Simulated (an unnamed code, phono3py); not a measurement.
**Scattering channels in BaO (Fm-3m), one at a time**

Wanted: the sensitivity of κ of BaO to the choices of the transport step.

Measurements to reproduce:
- thermal conductivity 2.3 W/m/K near room temperature (given in “Combining the AFLOW GIBBS and Elastic Libraries to efficiently and robustly screen thermo-mechanical properties of solids”, 2017, arXiv:1611.05714)
- thermal conductivity 2.3 W/m/K near room temperature (given in “Predicting the lattice thermal conductivity of solids by solving the Boltzmann transport equation: AFLOW - AAPL an automated, accurate and efficient framework”, 2017, arXiv:1611.05481)

Main program and level: phono3py 4.10.0; DFT LDA, scalar-relativistic, plane waves, PAW; phono3py on the unnamed code's force constants.

Report form: the programs' logs are mostly left out.

The database entry behind the starting cell differs from later determinations by our own check (about 0.7 % short), so it need not match the best structure at ambient conditions.

## (1) The structure

It takes space group Fm-3m (No. 225, cubic). The conventional cell has a = 5.434 Å, b = 5.434 Å, c = 5.434 Å, α = 90.00°, β = 90.00°, γ = 90.00°. Ba has 6 O at 2.72 Å nearest. O has 6 Ba at 2.72 Å nearest. Farther neighbours and most contacts between anions are not listed.

Coordinates:

```cif
data_structure
_symmetry_space_group_name_H-M 'Fm-3m'
_symmetry_Int_Tables_number 225
_cell_length_a 5.4340
_cell_length_b 5.4340
_cell_length_c 5.4340
_cell_angle_alpha 90.000
_cell_angle_beta 90.000
_cell_angle_gamma 90.000
_cell_volume 160.46
loop_
_atom_site_label
_atom_site_type_symbol
_atom_site_symmetry_multiplicity
_atom_site_Wyckoff_symbol
_atom_site_fract_x
_atom_site_fract_y
_atom_site_fract_z
_atom_site_occupancy
Ba1 Ba 4 a 0.00000 0.00000 0.00000 1
O1 O 4 b 0.50000 0.00000 0.00000 1
```

## (2) Relaxation-time solution

The base run: each mode relaxes on its own with natural isotopes, and rates are split into normal and umklapp parts.

Input file phono3py.yaml:

```yaml
phono3py:
  version: "4.10.0"
  frequency_unit_conversion_factor: 15.633302
  symmetry_tolerance: 1.00000e-05

physical_unit:
  atomic_mass: "AMU"
  length: "angstrom"

space_group:
  type: "Fm-3m"
  number: 225
  Hall_symbol: "-F 4 2 3"

primitive_matrix:
- [  1.000000000000000,  0.000000000000000,  0.000000000000000 ]
- [  0.000000000000000,  1.000000000000000,  0.000000000000000 ]
- [  0.000000000000000,  0.000000000000000,  1.000000000000000 ]

supercell_matrix:
- [   3,   0,   0 ]
- [   0,   3,   0 ]
- [   0,   0,   3 ]

# [primitive_cell block left out]
unit_cell:
  lattice:
  - [     0.000000000000000,     2.717009006600000,     2.717009006600000 ] # a
  - [     2.717009006600000,     0.000000000000000,     2.717009006600000 ] # b
  - [     2.717009006600000,     2.717009006600000,     0.000000000000000 ] # c
  points:
  - symbol: Ba # 1
    coordinates: [  0.000000000000000,  0.000000000000000,  0.000000000000000 ]
    mass: 137.327000
    reduced_to: 1
  - symbol: O # 2
    coordinates: [  0.500000000000000,  0.500000000000000,  0.500000000000000 ]
    mass: 15.999000
    reduced_to: 2

# [supercell block left out]
phonon_supercell_matrix:
- [   6,   0,   0 ]
- [   0,   6,   0 ]
- [   0,   0,   6 ]

# [phonon_primitive_cell block left out]
# [phonon_supercell block left out]
nac:
  born_effective_charge:
  - # 1 (Ba)
    - [  2.798532131320250,  0.000000000000000,  0.000000000000000 ]
    - [  0.000000000000000,  2.798532131320250,  0.000000000000000 ]
    - [  0.000000000000000,  0.000000000000000,  2.798532131320250 ]
  - # 2 (O)
    - [ -2.798532131320250,  0.000000000000000,  0.000000000000000 ]
    - [  0.000000000000000, -2.798532131320250,  0.000000000000000 ]
    - [  0.000000000000000,  0.000000000000000, -2.798532131320250 ]
  dielectric_constant:
    - [  4.270686854825586,  0.000000000000000,  0.000000000000000 ]
    - [  0.000000000000000,  4.270686854825586,  0.000000000000000 ]
    - [  0.000000000000000,  0.000000000000000,  4.270686854825586 ]
  unit_conversion_factor: 14.399645
```

The run is started by

```bash
phono3py phono3py.yaml --mesh 19 19 19 --br --isotope --nu --ts 100 150 200 300 400 500 600 800
```

Elapsed: 27 s, on 16 threads of Arm Neoverse N1, shared host; peak memory 0.28 GiB.

Numbers from this step:

```
κ at 300 K                                       : 3.064 W/m/K
κ xx, yy, zz at 300 K                            : 3.064, 3.064, 3.064 W/m/K
normal share of three-phonon scattering at 300 K : 0.545
```

W/m/K. Kappa, by row:

```tsv
T (K)	xx	yy	zz	yz	xz	xy
100	8.76	8.76	8.76	0	0	0
150	5.816	5.816	5.816	0	0	0
200	4.46	4.46	4.46	0	0	0
300	3.064	3.064	3.064	0	0	0
400	2.332	2.332	2.332	0	0	0
500	1.88	1.88	1.88	0	0	0
600	1.573	1.573	1.573	0	0	0
800	1.185	1.185	1.185	0	0	0
```

Table of lattice thermal conductivity, xx by temperature:

```tsv
temperature (K)	lattice thermal conductivity, xx (W/m/K)
100	8.76
150	5.82
200	4.46
300	3.06
400	2.33
500	1.88
600	1.57
800	1.19
```

The mean scattering rate at 300 K by frequency:

```tsv
frequency (THz)	normal (1/ps)	umklapp (1/ps)
0.25	0.0765	0.00207
0.76	0.25	0.0253
1.26	0.575	0.163
1.77	0.561	0.397
2.28	0.328	0.34
2.78	0.376	0.262
3.29	1.21	0.441
3.79	1.75	1.25
4.30	2.22	1.48
4.81	1.8	1.11
5.31	3.17	1.35
5.82	5.39	3.8
6.32	6	6.3
6.83	4.51	6.87
7.34	4.2	7.42
7.84	3.45	5.98
8.35	2.38	4.11
8.85	2.02	3.02
9.36	1.8	2.61
9.87	1.63	2
10.37	1.21	1.3
10.88	0.854	0.826
11.38	0.758	0.503
11.89	1.34	0.366
```

The base value at 300 K is 3.06 W/(m K).

The lattice thermal conductivity, xx is 3.06 W/m/K at 300 K, going as T^-1.0 above 200 K.

## (3) Two programs, one set of constants

This step: DFT LDA, scalar-relativistic, plane waves, PAW (unnamed code).

The unnamed code's figure includes its coherence part. Comparison, by row:

```tsv
T (K)	unnamed-code RTA (W/m/K)	phono3py RTA (W/m/K)	difference (%)
100	8.834	8.76	-0.84
150	5.93	5.816	-1.92
200	4.602	4.46	-3.09
300	3.251	3.064	-5.75
400	2.553	2.332	-8.66
500	2.13	1.88	-11.74
600	1.847	1.573	-14.83
800	1.498	1.185	-20.89
```

## (4) Without isotopes, third order supercell 3×3×3, supercell 6×6×6

Leaving out the isotope term shows how much the natural mass disorder scatters.

This step: DFT LDA, scalar-relativistic, plane waves, PAW; phono3py on the unnamed code's force constants (phono3py 4.10.0).

phono3py.yaml is that of step 2.

The run is started by

```bash
phono3py phono3py.yaml --mesh 19 19 19 --br --ts 100 150 200 300 400 500 600 800
```

It took 25 s on 16 threads; peak memory 0.28 GiB; 4.7 min of CPU time.

This step gave:

| Item | Value |
| --- | --- |
| κ at 300 K | 3.07 W/m/K |
| κ xx, yy, zz at 300 K | 3.07, 3.07, 3.07 W/m/K |

W/m/K. Kappa, by row:

```tsv
T (K)	xx	yy	zz	yz	xz	xy
100	8.824	8.824	8.824	0	0	0
150	5.84	5.84	5.84	0	0	0
200	4.473	4.473	4.473	0	0	0
300	3.07	3.07	3.07	0	0	0
400	2.335	2.335	2.335	0	0	0
500	1.882	1.882	1.882	0	0	0
600	1.575	1.575	1.575	0	0	0
800	1.186	1.186	1.186	0	0	0
```

Nothing changes, since the natural mass variance of these elements is zero or negligible.

## (5) Another q-mesh, third order supercell 3×3×3, supercell 6×6×6

The q-mesh of the transport sums changes, with the same scattering terms.

phono3py.yaml is that of step 4.

The run is started by

```bash
phono3py phono3py.yaml --mesh 5 5 5 --br --isotope --ts 100 300 600
```

Elapsed: 5.5 s, on 16 threads; peak memory 0.28 GiB; 5.8 s of CPU time.

Numbers from this step:

```yaml
kappa_at_300_k: 2.4 W/m/K
kappa_xx_yy_zz_at_300_k: 2.4, 2.4, 2.4 W/m/K
```

W/m/K. Kappa, by row:

```tsv
T (K)	xx	yy	zz	yz	xz	xy
100	6.338	6.338	6.338	0	0	0
300	2.4	2.4	2.4	0	0	0
600	1.242	1.242	1.242	0	0	0
```

This mesh is too coarse for the transport sums: κ at 300 K comes out at 2.4 against 3.06 W/(m K) in the base run.

## (6) Another q-mesh, third order supercell 3×3×3, supercell 6×6×6 (run 2)

phono3py.yaml is that of step 5.

The run is started by

```bash
phono3py phono3py.yaml --mesh 7 7 7 --br --isotope --ts 100 300 600
```

Run time: 5.6 s. Hardware: 16 threads; peak memory 0.28 GiB.

κ at 300 K goes from 3.06 in the base run to 2.73 W/(m K).

## (7) Another q-mesh, third order supercell 3×3×3, supercell 6×6×6 (run 3)

phono3py.yaml is that of step 6.

The run is started by

```bash
phono3py phono3py.yaml --mesh 11 11 11 --br --isotope --ts 100 300 600
```

Elapsed: 6.7 s, on 16 threads; peak memory 0.28 GiB.

κ at 300 K goes from 3.06 in the base run to 2.88 W/(m K).

## (8) Another q-mesh, third order supercell 3×3×3, supercell 6×6×6 (run 4)

phono3py.yaml is that of step 7.

The run is started by

```bash
phono3py phono3py.yaml --mesh 13 13 13 --br --isotope --ts 100 300 600
```

Elapsed: 8.3 s, on 16 threads; peak memory 0.28 GiB.

W/m/K. Kappa, by row:

```tsv
T (K)	xx	yy	zz	yz	xz	xy
100	8.23	8.23	8.23	0	0	0
300	2.937	2.937	2.937	0	0	0
600	1.511	1.511	1.511	0	0	0
```

κ at 300 K goes from 3.06 in the base run to 2.94 W/(m K).

## (9) Another q-mesh, third order supercell 3×3×3, supercell 6×6×6 (run 5)

phono3py.yaml is that of step 8.

The run is started by

```bash
phono3py phono3py.yaml --mesh 23 23 23 --br --isotope --ts 100 300 600
```

The job ended after 71 s (16 threads; peak memory 0.28 GiB; 15 min of CPU time).

κ at 300 K goes from 3.06 in the base run to 3.05 W/(m K).

## (10) Another q-mesh, third order supercell 3×3×3, supercell 6×6×6 (run 6)

phono3py.yaml is that of step 9.

The run is started by

```bash
phono3py phono3py.yaml --mesh 29 29 29 --br --isotope --ts 100 300 600
```

Run time: 4.3 min. Hardware: 16 threads; peak memory 0.28 GiB.

κ at 300 K goes from 3.06 in the base run to 3.04 W/(m K).

## (11) Another q-mesh, third order supercell 3×3×3, supercell 6×6×6 (run 7)

phono3py.yaml is that of step 10.

The run is started by

```bash
phono3py phono3py.yaml --mesh 37 37 37 --br --isotope --ts 100 300 600
```

Elapsed: 18 min, on 16 threads; peak memory 0.28 GiB.

κ at 300 K goes from 3.06 in the base run to 3.02 W/(m K).

## (12) Mesh convergence

This step: DFT LDA, scalar-relativistic, plane waves, PAW (phono3py 4.10.0).

Series, by row:

```tsv
mesh points along each axis	kappa at 100 K (W/m/K)	kappa at 300 K (W/m/K)	kappa at 600 K (W/m/K)	seconds
5	6.338	2.4	1.242	5.51
7	7.226	2.731	1.413	5.56
11	8.033	2.88	1.483	6.66
13	8.23	2.937	1.511	8.27
19	8.76	3.064	1.573	27.7
23	8.721	3.051	1.566	71.03
29	8.681	3.038	1.56	257.2
37	8.622	3.022	1.552	1074
```

## (13) Boundary scattering, third order supercell 3×3×3, supercell 6×6×6

A boundary term v/L is added to each rate, a simple model of grains or a thin sample.

This step: DFT LDA, scalar-relativistic, plane waves, PAW; phono3py on the unnamed code's force constants (phono3py 4.10.0).

phono3py.yaml is that of step 11.

The run is started by

```bash
phono3py phono3py.yaml --mesh 19 19 19 --br --isotope --boundary-mfp 0.01 --ts 100 150 200 300 400 500 600 800
```

Wall time 28 s (16 threads); peak memory 0.28 GiB; 5.2 min of CPU time.

Numbers from this step:

```
κ at 300 K            : 1.915 W/m/K
κ xx, yy, zz at 300 K : 1.915, 1.915, 1.915 W/m/K
```

W/m/K. Kappa, by row:

```tsv
T (K)	xx	yy	zz	yz	xz	xy
100	2.963	2.963	2.963	0	0	0
150	2.714	2.714	2.714	0	0	0
200	2.414	2.414	2.414	0	0	0
300	1.915	1.915	1.915	0	0	0
400	1.569	1.569	1.569	0	0	0
500	1.324	1.324	1.324	0	0	0
600	1.145	1.145	1.145	0	0	0
800	0.9018	0.9018	0.9018	0	0	0
```

κ at 300 K goes from 3.06 in the base run to 1.92 W/(m K).

## (14) Boundary scattering, third order supercell 3×3×3, supercell 6×6×6 (run 2)

phono3py.yaml is that of step 13.

The run is started by

```bash
phono3py phono3py.yaml --mesh 19 19 19 --br --isotope --boundary-mfp 100 --ts 100 150 200 300 400 500 600 800
```

Wall time 28 s (16 threads); peak memory 0.28 GiB; 5.2 min of CPU time.

This step gave:

```yaml
kappa_at_300_k: 3.063 W/m/K
kappa_xx_yy_zz_at_300_k: 3.063, 3.063, 3.063 W/m/K
```

κ at 300 K goes from 3.06 in the base run to 3.06 W/(m K).

## (15) Direct solution of the linearised equation, third order supercell 3×3×3, supercell 6×6×6

Solving the linearised equation directly keeps the heat that normal processes pass on between modes; it is dearer, so the mesh may be smaller.

phono3py.yaml is that of step 14.

The run is started by

```bash
phono3py phono3py.yaml --mesh 19 19 19 --lbte --isotope --ts 100 300 600
```

Elapsed: 6.7 min, on 16 threads; peak memory 0.52 GiB; 12 min of CPU time.

This step gave:

```yaml
kappa_at_300_k: 3.342 W/m/K
kappa_xx_yy_zz_at_300_k: 3.342, 3.342, 3.342 W/m/K
```

W/m/K. Kappa, by row:

```tsv
T (K)	xx	yy	zz	yz	xz	xy	RTA mean
100	9.555	9.555	9.555	0	0	0	8.76
300	3.342	3.342	3.342	0	0	0	3.064
600	1.717	1.717	1.717	0	0	0	1.573
```

κ at 300 K goes from 3.06 in the base run to 3.34 W/(m K).

## (16) Adding coherences, third order supercell 3×3×3, supercell 6×6×6

Close branches can carry heat by tunnelling between them, which the particle picture leaves out.

phono3py.yaml is that of step 15.

The run is started by

```bash
phono3py phono3py.yaml --mesh 19 19 19 --br --isotope --tt smm19 --ts 100 150 200 300 400 500 600 800
```

It took 28 s on 16 threads; peak memory 0.28 GiB.

This step gave:

| Property | Result |
| --- | --- |
| κ at 300 K | 3.275 W/m/K |
| κ xx, yy, zz at 300 K | 3.275, 3.275, 3.275 W/m/K |

W/m/K. Kappa, by row:

```tsv
T (K)	xx	yy	zz	yz	xz	xy	intra mean	inter mean
100	8.847	8.847	8.847	0	0	0	8.76	0.08786
150	5.943	5.943	5.943	0	0	0	5.816	0.1274
200	4.619	4.619	4.619	0	0	0	4.46	0.1591
300	3.275	3.275	3.275	0	0	0	3.064	0.2103
400	2.584	2.584	2.584	0	0	0	2.332	0.2519
500	2.167	2.167	2.167	0	0	0	1.88	0.2871
600	1.891	1.891	1.891	0	0	0	1.573	0.3176
800	1.552	1.552	1.552	0	0	0	1.185	0.3672
```

κ at 300 K goes from 3.06 in the base run to 3.27 W/(m K).

## (17) Gaussian smearing, third order supercell 3×3×3, supercell 6×6×6

A Gaussian replaces the tetrahedron method for energy conservation; its width must match the mesh.

phono3py.yaml is that of step 16.

The run is started by

```bash
phono3py phono3py.yaml --mesh 19 19 19 --br --isotope --sigma 0.01 --ts 100 300 600
```

Run time: 24 s. Hardware: 16 threads; peak memory 0.28 GiB.

This step gave:

```yaml
kappa_at_300_k: 3.13 W/m/K
kappa_xx_yy_zz_at_300_k: 3.13, 3.13, 3.13 W/m/K
```

W/m/K. Kappa, by row:

```tsv
T (K)	xx	yy	zz	yz	xz	xy
100	8.958	8.958	8.958	0	0	0
300	3.13	3.13	3.13	0	0	0
600	1.607	1.607	1.607	0	0	0
```

With a width of 0.01 THz κ at 300 K is 3.13 W/(m K), +2.2 % from the tetrahedron value.

For the κ at 300 K, step 2 gave 3.06 W/m/K; this run, with delta function Gaussian and sigma 0.01 THz, gives 3.13 W/m/K (+2 %).

## (18) Gaussian smearing, third order supercell 3×3×3, supercell 6×6×6 (run 2)

phono3py.yaml is that of step 17.

The run is started by

```bash
phono3py phono3py.yaml --mesh 19 19 19 --br --isotope --sigma 0.05 --ts 100 300 600
```

Elapsed: 24 s, on 16 threads; peak memory 0.28 GiB; 4.5 min of CPU time.

Numbers from this step:

```
κ at 300 K            : 3.023 W/m/K
κ xx, yy, zz at 300 K : 3.023, 3.023, 3.023 W/m/K
```

With a width of 0.05 THz κ at 300 K is 3.02 W/(m K), -1.3 % from the tetrahedron value.

Between step 17 and this run (sigma 0.05 THz) the value for the κ at 300 K moves from 3.13 W/m/K to 3.02 W/m/K (-3 %).

## (19) Two-phonon phase space, third order supercell 3×3×3, supercell 6×6×6

The two-phonon density of states counts the channels open to a mode, without matrix elements.

phono3py.yaml is that of step 18.

The run is started by

```bash
phono3py phono3py.yaml --mesh 23 23 23 --jdos --gp 0 --num-freq-points 80
```

Elapsed: 5.6 s, on 16 threads; peak memory 0.28 GiB; 7.1 s of CPU time.

The joint density of states at Gamma by frequency; read off at these points:

```tsv
frequency (THz)	absorption class (1/THz)	decay class (1/THz)
0.00	0.0334	0
0.93	5.20	0.0200
1.54	9.12	0.0725
2.47	5.08	0.285
3.40	3.86	0.867
4.32	3.44	1.88
4.94	2.00	2.07
5.87	1.49	2.64
6.79	1.38	3.74
7.72	1.02	4.66
8.34	0.93	5.42
9.26	0.853	2.34
10.19	0.458	2.51
10.81	0.231	2.37
11.73	0.0221	2.08
12.66	0	2.62
13.59	0	0.886
14.20	0	1.12
15.13	0	1.35
16.06	0	1.06
16.67	0	0.817
17.60	0	0.549
18.53	0	0.0893
19.45	0	0.0982
20.07	0	0.104
21.00	0	0.117
21.92	0	0.130
22.85	0	0.146
23.47	0	0.111
24.39	0	0
```

The joint density of states at Gamma (absorption class) has its highest peak at 1.54 THz.

## (20) Without the dipole term, third order supercell 3×3×3, supercell 6×6×6

Dropping the dipole term tests how much its part of the interpolation matters for κ.

phono3py.yaml is that of step 19.

The run is started by

```bash
phono3py phono3py.yaml --mesh 19 19 19 --br --isotope --nonac --ts 100 300 600
```

Run time: 27 s. Hardware: 16 threads; peak memory 0.28 GiB.

Numbers from this step:

```
κ at 300 K            : 3.338 W/m/K
κ xx, yy, zz at 300 K : 3.338, 3.338, 3.338 W/m/K
```

W/m/K. Kappa, by row:

```tsv
T (K)	xx	yy	zz	yz	xz	xy
100	8.98	8.98	8.98	0	0	0
300	3.338	3.338	3.338	0	0	0
600	1.736	1.736	1.736	0	0	0
```

κ at 300 K goes from 3.06 to 3.34 W/(m K). Only the interpolation between the solved wavevectors changes, and the fewer these are, the more it matters.

## (21) A changed mass, third order supercell 3×3×3, supercell 6×6×6

Changing one mass at fixed force constants separates the effect of mass from that of bonding.

phono3py.yaml is that of step 20.

The run is started by

```bash
phono3py phono3py.yaml --mesh 19 19 19 --br --mass 137.327 8.000 --ts 100 300 600
```

Elapsed: 24 s, on 16 threads; peak memory 0.28 GiB.

Numbers from this step:

- κ at 300 K: 4.055 W/m/K
- κ xx, yy, zz at 300 K: 4.055, 4.055, 4.055 W/m/K

W/m/K. Kappa, by row:

```tsv
T (K)	xx	yy	zz	yz	xz	xy
100	13.36	13.36	13.36	0	0	0
300	4.055	4.055	4.055	0	0	0
600	2.122	2.122	2.122	0	0	0
```

Without isotope scattering in either run, κ at 300 K goes from 3.07 to 4.05 W/(m K).

## (22) Mass disorder, third order supercell 3×3×3, supercell 6×6×6

A typed mass variance takes the place of the natural one on the sites of one element, as a model of more or less disorder.

phono3py.yaml is that of step 21.

The run is started by

```bash
phono3py phono3py.yaml --mesh 19 19 19 --br --isotope --mv 6.237e-05 0.003 --ts 100 150 200 300 400 500 600 800
```

Wall time 28 s (16 threads); peak memory 0.28 GiB.

Numbers from this step:

- κ at 300 K: 2.998 W/m/K
- κ xx, yy, zz at 300 K: 2.998, 2.998, 2.998 W/m/K

W/m/K. Kappa, by row:

```tsv
T (K)	xx	yy	zz	yz	xz	xy
100	8.601	8.601	8.601	0	0	0
150	5.68	5.68	5.68	0	0	0
200	4.351	4.351	4.351	0	0	0
300	2.998	2.998	2.998	0	0	0
400	2.289	2.289	2.289	0	0	0
500	1.85	1.85	1.85	0	0	0
600	1.552	1.552	1.552	0	0	0
800	1.173	1.173	1.173	0	0	0
```

κ at 300 K goes from 3.06 in the base run to 3.00 W/(m K).

## (23) A faulty attempt, third order supercell 3×3×3, supercell 6×6×6

This input was changed on purpose, to see how the program answers.

phono3py.yaml is that of step 22.

The run is started by

```bash
phono3py phono3py.yaml --br --ts 300
```

Elapsed: 5.3 s, on 16 threads; peak memory 0.28 GiB.

The run ended with an error.

The fault put into the input: no mesh.

## (24) What came out

```json
{
 "κ at 300 K, RTA, natural isotopes, mesh 19×19×19": "3.06 W/m/K",
 "κ at 300 K, RTA, pure, mesh 19×19×19": "3.07 W/m/K",
 "κ at 300 K, LBTE, mesh 19×19×19": "3.34 W/m/K",
 "κ at 300 K, with coherences, mesh 19×19×19": "3.27 W/m/K",
 "κ at 300 K, no dipole term, mesh 19×19×19": "3.34 W/m/K"
}
```

On these constants κ of BaO at 300 K is 3.06 W/(m K) in the base run, by relaxation time; smearing and coherences move that between 3.02 and 3.27. The full solution gives 3.34 W/(m K) (phono3py, mesh 19×19×19). On the same constants and mesh the unnamed code's figure, which includes its coherence part, and phono3py's, which doesn't, differ by up to 21 %; with phono3py's own coherence part added, which is defined differently, the largest difference is 3.6 %. The last step of the mesh series (29 to 37) moves κ at 300 K by -0.5 %, while the coarsest mesh gives 79 % of the densest value. Normal processes make 55 % of the three-phonon scattering at 300 K, weighting modes by their heat capacity. A boundary length of 0.01 µm leaves 62 % of κ at 300 K. A boundary length of 100 µm leaves 100 % of κ at 300 K. Scaling the mass of O by 0.5 at fixed force constants, a model exercise, multiplies the isotope-free κ by 1.32. A mass variance of 0.003 on the O sites, typed in place of the natural one, gives 98 % of the base value. A measured thermal conductivity near room temperature is 2.3 W/m/K (arXiv:1611.05714); the calculated 3.34 W/m/K differs by +45 %. The relaxed cell is 4 % smaller in volume than the database cell, which stiffens most phonons and usually raises κ; no run here tested that. Four-phonon, defect and boundary scattering, which are left out, would lower the calculated value; thermal expansion is left out too.

[Logs are printed without paths, hosts, clocks, repeated set-up lines and the standing remarks that a program may print on its own settings, such as how far it seeks lower states.]

[Hosts, paths, dates, database ids (printed as entryN), source tags and the programs' standing remarks are cut or masked in the printed files.]

[A step with changed settings may run another functional than the one named; its input shows which.]
